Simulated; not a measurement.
# CdS (P6_3mc): Cd_i (6-fold void), q = +2, part 2 of 2

Wanted: the geometry of Cd_i (6-fold void) at charge +2 in CdS (P6_3mc), and the states that it brings. We take a cell of 72 host atoms with 1 Cd put in.

Plane-wave PAW DFT, r2SCAN; relaxation and single points of a defect supercell at fixed charge in a uniform background.

So far: The structure; Relaxation, r2SCAN.

### Step 3. Single point

Level of this step: plane-wave PAW DFT, r2SCAN; single point of a charged defect supercell on the structure relaxed with r2SCAN; PAW set soft_1.

The relaxed structure is kept and the sampling changed to a 2×2×2 shifted mesh. This run also reports how far each state near the gap is spread.

The sampling is now a 2×2×2 shifted mesh.

qp2.point/input.yaml

```yaml
crystal:
  checkpoint: "../qp2.relax.run"
  host: checkpoint
total_charge: 2
basis:
  ecutwfc: 500
  xc_grid: 2
hamiltonian:
  xc: r2scan
  pseudopotentials: { kind: paw, paw: { folder: soft_1 } }
kpoints:
  mp_grid: { grid: [2, 2, 2], shift: [0.5, 0.5, 0.5] }
scf:
  occupations: { method: fermi_dirac, width: 0.01 }
  max_iter: 80
output:
  forces: true
  eigenvalues: true
  charged_corrections:
    epsilon: [6.29, 6.29, 6.38]
    static_epsilon: [9.82, 9.82, 10.49]
    defect_position: [0.666667, 0.666667, 0.09425]
  eigenstates: { localisation: true }
  populations: true
  band_densities: [{ bands: [v1, v1] }, { bands: [c1, c1] }]
  write_density: true
  write_potential: true
  volumetric_format: npy
checkpoint:
  read: "../qp2.relax.run"
  write: "../qp2.point.run"
  compress: false
  write_wavefunctions: false
  write_every: 100000
```

The run is started by

```console
$ dft run input.yaml --threads 6 --pin off --max-ram 37683MiB --backend cuda --events-out ev --progress --plain --runs-dir out
```

Numbers of over 12 decimals in the logs are rounded to 6 here.

Log:

```text
[...]
crystal.checkpoint: the structure is that of <dir>, a `relax` run, at its step 7: its result, under r2scan at a charge of 2 e; 73 atoms read, 0 with a starting moment; crystal.structure_sha256 for this input is
[...]
GPU FFT provider: cuFFT
GPU libraries: cuBLAS 13.8.2, cuFFT 12.4.0, cuSOLVER 12.3.4
Crystal: 73 atoms, lattice volume = 1829.072 Å³
Basis set: ecut = 500 eV, 46549 PW (Γ), exchange–correlation on 192×192×200 points (8 copies of the dense FFT grid, shifted against one another)
Bands: 573, of which v1, the nominal top of the filled ones, is band 477 counted from 1 (476 counted from 0)
Symmetry: 1 space group operations
[...]
k-points: 4 of 8 (time reversal used)
[...]
Stability of the state it starts from, as read at its close in the unpolarized treatment: not read negative (Ritz values of 1 − χ₀K, real part plus size of imaginary part, from 0.92 to 1.2, by its mixing steps under no symmetry)
[...]
GPU buffer pool allocated for 921600 grid points (all kernels)
[...]
SCF iter   7: F=-338606.996705 eV  HF=-338606.996705 eV  |F-HF|=4.42e-9  |Δ(HF+E_count)|=   3.17e-8  Δρ=5.63e-7  dr2=8.52e-9  dr2_τ=4.52e-10  ethr=1.05e-11  ⟨swp⟩=15.2  Hψ=22366  notcnv=0
SCF 1 converged in 7 iterations: F = -338606.996705 eV  dr2 = 8.52e-9
[...]
SCF converged after 7 iterations
Free energy (F): -338606.996705 eV
[...]
Internal energy: -338606.996705 eV  (E = F + TS)
E sigma→0 (E₀):  -338606.996705 eV
Fermi energy:    7.463650 eV
[...]
--- Forces (eV/Å), atoms counted from 1 ---
  atom   1  Cd    -0.01449225     0.00704130     0.01020054
  atom   2  Cd     0.01770206    -0.00851840     0.01673173
  [... 31 atoms left out ...]
  atom  34  Cd     0.01695289    -0.01509921     0.01684379
  [... 1 atom left out ...]
  atom  36  S      0.01315576     0.00193513    -0.01466371
  [... 2 atoms left out ...]
  atom  39  S     -0.00880079     0.00987266    -0.01766948
  [... 7 atoms left out ...]
  atom  47  S      0.00268191    -0.00240810    -0.00518617
  [... 10 atoms left out ...]
  atom  58  Cd     0.01267694    -0.01036471     0.00554938
  [... 1 atom left out ...]
  atom  60  S     -0.00686162     0.00761356    -0.03001276
  [... 5 atoms left out ...]
  atom  66  Cd     0.02046912    -0.00497445     0.01749994
  [... 1 atom left out ...]
  atom  68  S      0.00579008    -0.02169695    -0.01244536
  [... 2 atoms left out ...]
  atom  71  S     -0.00778573     0.00786930    -0.01742081
  [... 1 atom left out ...]
  atom  73  Cd     0.00491003     0.00373760    -0.00113838
  max |Σ_I F_I| component: 5.46e-3 eV/Å
[...]
F Makov-Payne    = n/a  (the rows are of the electrons' constant alone; dft place-levels tells what screens the charge)
[...]
--- Band table (eV) ---
[...]
[... further k-points left out ...]
--- Löwdin populations: 73 sites ---
  site symbol       q [e]
     0     Cd     18.6946
     1     Cd     18.6918
  [... 31 atoms left out ...]
    33     Cd     18.7175
  [... 1 atom left out ...]
    35      S      7.1136
  [... 2 atoms left out ...]
    38      S      7.1044
  [... 7 atoms left out ...]
    46      S      7.1038
  [... 10 atoms left out ...]
    57     Cd     18.7178
  [... 1 atom left out ...]
    59      S      7.1133
  [... 5 atoms left out ...]
    65     Cd     18.7174
  [... 1 atom left out ...]
    67      S      7.1136
  [... 2 atoms left out ...]
    70      S      7.1043
  [... 1 atom left out ...]
    72     Cd     18.7368
  spilling = 0.006940 (of n_electrons = 954.000000)
--- Band densities, each state counted as filled ---
  window                                       electrons  max residual (eV)  cut levels
  bands: [v1, v1]                               2.000000             2.3e-9           0
  bands: [c1, c1]                               2.000000             1.8e-4           0
```

Wall time 21 s (1 × NVIDIA H100 80GB HBM3 with 6 threads of AMD EPYC 7R13 (Zen 3), shared host); peak memory 4.4 GiB; 86 s of CPU time.

Under r2SCAN at a 2×2×2 shifted mesh the largest force component on this structure is 0.03 eV/Å.

From eigenstates.tsv, first k-point; energies on the run's zero. The participation number counts the atoms that a state is spread over, of 73; bands count from 0.

```tsv
spin	band	energy (eV)	occupation	participation	largest share on	share
both	471	6.067	2.00	47.1	S4	0.04
both	472	6.122	2.00	41.6	S64	0.05
both	473	6.139	2.00	41.7	S56	0.05
both	474	6.155	2.00	43.0	S48	0.04
both	475	6.288	2.00	44.0	S7	0.04
both	476	6.348	2.00	39.1	S8	0.05
both	477	8.761	0.00	11.3	Cd73	0.26
both	478	9.337	0.00	53.8	Cd73	0.07
both	479	9.724	0.00	50.2	Cd66	0.04
both	480	9.796	0.00	55.8	Cd58	0.06
both	481	9.994	0.00	57.8	Cd34	0.04
```

Under r2SCAN at the first k-point of a 2×2×2 shifted mesh, the highest filled state is spread over 39 of 73 atoms, and the lowest empty one, 2.41 eV above it, is spread over 11 of 73 atoms.

Valence electrons by atom (Löwdin), nearest atoms first, with the excess over far atoms of the same element, which can also hold differences between inequivalent host sites (the log counts sites from 0):

```tsv
atom	distance from the centre (Å)	electrons	excess
Cd73	0.06	18.737	0.043
S68	2.62	7.114	0.017
S36	2.62	7.114	0.017
S60	2.64	7.113	0.016
Cd58	3.01	18.718	0.024
Cd66	3.02	18.717	0.024
Cd34	3.02	18.718	0.024
S71	3.08	7.104	0.007
```

Smooth density of the highest filled band in the ac plane at fractional y = 0.667, through the centre, with atoms of Cd within 0.45 Å of it.

Values in units of 1e-3 Å⁻³, 13 rows by 16 columns, each cell a mean:
```
0.0 0.6 1.7 1.2 0.2 0.0 0.1 0.6 0.8 0.3 0.0 0.1 0.6 0.8 0.3 0.0
0.0 0.2 0.6 0.4 0.1 0.0 0.0 0.2 0.3 0.1 0.0 0.0 0.2 0.2 0.1 0.0
0.0 0.2 0.3 0.2 0.1 0.0 0.1 0.3 0.3 0.1 0.0 0.0 0.2 0.3 0.2 0.0
0.1 1.2 3.6 2.8 0.5 0.0 0.5 2.3 2.6 0.8 0.0 0.2 1.4 2.8 1.4 0.1
0.1 1.1 3.9 2.9 0.4 0.0 0.3 1.7 2.2 0.6 0.0 0.2 1.1 2.3 1.1 0.1
0.0 0.1 0.2 0.2 0.1 0.0 0.0 0.1 0.1 0.1 0.0 0.0 0.1 0.1 0.1 0.0
0.1 0.8 2.0 1.6 0.4 0.0 0.3 1.2 1.4 0.6 0.1 0.1 1.0 1.5 0.8 0.1
0.1 1.2 3.8 2.7 0.5 0.0 0.4 2.1 2.4 0.8 0.1 0.2 1.6 2.7 1.1 0.1
0.0 0.1 0.4 0.3 0.1 0.0 0.1 0.2 0.3 0.1 0.0 0.0 0.2 0.3 0.1 0.0
0.0 0.1 0.3 0.3 0.1 0.0 0.0 0.1 0.1 0.0 0.0 0.0 0.1 0.1 0.1 0.0
0.0 0.4 1.5 1.1 0.2 0.0 0.1 0.6 0.7 0.2 0.0 0.1 0.4 0.7 0.3 0.0
0.0 0.1 0.3 0.2 0.0 0.0 0.0 0.2 0.2 0.1 0.3 0.2 0.1 0.2 0.1 0.0
0.0 0.2 0.3 0.3 0.1 0.0 0.0 0.1 0.2 0.1 0.1 0.1 0.1 0.1 0.1 0.0
```
Columns run along a (12.5 Å), rows up along c (13.5 Å). Atoms in or near the plane, at fractional coordinates: Cd at (0.67, 0.09).

Smooth density of the lowest empty band in the ac plane at fractional y = 0.667, through the centre, with atoms of Cd within 0.45 Å of it.

Ten steps, logarithmic in the rise over the least value, from '0' (0.00 Å⁻³) to '9' (0.12 Å⁻³), each cell a mean:
```
00000000000000000110345654311210000
00000000000000000121012221012200000
00000000000000000000000000000000010
00000000000001111000000000000011110
00000000000001111110000000001111110
00000000000000000000000000000000000
00000000000000000000000000000000000
00000000000000000000000000000000000
00000000000000000000000000000000000
00000000000000000000000000000000000
00000000000000000000000000000000000
00000000000000000000000000000000000
00000000000000000000000000000000000
00000000000000000000000000000000000
00000000000000000000000000000000000
00000000000000000000000000000000000
10000000000111110000000000000001111
11000000001111110000001110000001111
10000000000111000110023332101100011
00000000000000001220245665311220000
00000000000000001112566556531110000
00000000000000000025767986753000000
00000000000000000135776767763100000
00000000000000000014678887641000000
```
Columns run along a (12.5 Å), rows up along c (13.5 Å). Atoms in or near the plane, at fractional coordinates: Cd at (0.67, 0.09).

Electrostatic potential energy in the ac plane at fractional y = 0.667, through the centre, with atoms of Cd within 0.45 Å of it. With pseudopotentials it is smooth inside the atoms' cores, unlike the true potential.

Ten even steps from '0' (5 eV) to '9' (12 eV), each cell a mean:
```
98863002578988642124666556652124688
99975335789998764336788888864246789
99998778999999887778999999987678899
99998888999999988788999999988788899
99876556789998875556789998765456889
99864113678998753124688998742125789
99864113689999853114789998742025799
99985335799999975346899999864357899
99998778999999988778999999987788999
99998888999999988888999999988888999
99886556789999875456789998865457889
99864213688998753114689998742125789
99863113689999853114789998752125799
99986445799999975446899999865457899
99998778999999988778999999988788999
99998888899999988788999999988778899
99876556788998765456789998865446788
88864213678888753235788888753124678
99864113689998763224677677653135789
99986335789999875334531113453347899
99998777899999987655100000145678999
99988778899999988764000000036788999
98875445788988876664000000035667888
88753002578888753344310001344345678
```
Columns run along a (12.5 Å; values clipped at the 3rd and 97th percentile), rows up along c (13.5 Å). Atoms in or near the plane, at fractional coordinates: Cd at (0.67, 0.09).

From the caveats of place-levels on the r2SCAN run of this state at a 2×2×2 shifted mesh, each cut to its opening words:

- charge +2: it parts from the run at its places by a charge that spreads by about 2.8 Å along one vector (1.9 Å or more is wide), by its potential at epsilon [6.29, 6.29, [...]
- charge +2: its displacements don't fall off away from the defect: farther atoms stand 0.049 Å off the host's places

### Step 4. Outcome

```json
{"charge": "+2", "total moment": "none, the run has no spin polarisation", "energy gained in the first finished relaxation of this state as set up": "1.91 eV, from the start as set up", "largest displacement from the places given at the start": "0.30 Å", "neighbours of Cd73": "S 2.65, S 2.65, S 2.66, Cd 2.98, Cd 3.00, Cd 3.00, S 3.04, S 3.04 Å", "highest filled state at the first k-point": "spread over 39 of 73 atoms", "lowest empty state at the first k-point": "2.41 eV above it, spread over 11 of 73 atoms"}
```

In words: At charge +2 the cell relaxes by 1.91 eV from its start (a figure that depends in part on that start) in its first finished relaxation; after the last one (r2SCAN) atoms stand up to 0.30 Å from the places given at the start; at the first k-point the highest filled state is spread over 39 of 73 atoms and the lowest empty one lies 2.41 eV above it. place-levels (r2SCAN) holds charge +2 at 0 μB, and puts (+2/+1) at 1.46 eV above the valence top, with a gap of 1.63 eV. The energy fell by 1.909 eV from the randomly displaced start; against the sites as typed, Cd66 ends farthest off, by 0.30 Å, once the mean shift is taken out. Against a neutral run at the same places, place-levels reads the difference in charge as wide (2.84 Å where it is widest against the cell, wide from 1.87 Å); the carrier so read can be that of either run. Limits: r2SCAN makes the gap too small and tends to spread out bound carriers; spin–orbit coupling, which can matter with heavy atoms, is left out.

[Logs are printed without paths, hosts, clocks, repeated set-up lines and the standing remarks that a program may print on its own settings, such as how far it seeks lower states.]

[Hosts, paths, dates, database ids (printed as entryN), source tags and the programs' standing remarks are cut or masked in the printed files.]

[A defect's name tells the site on which it was built; relaxed atoms can leave that site.]

[For some hosts the program warned that the k-mesh of the response run may be too coarse for force constants and the static dielectric constant; such warnings are not shown here.]
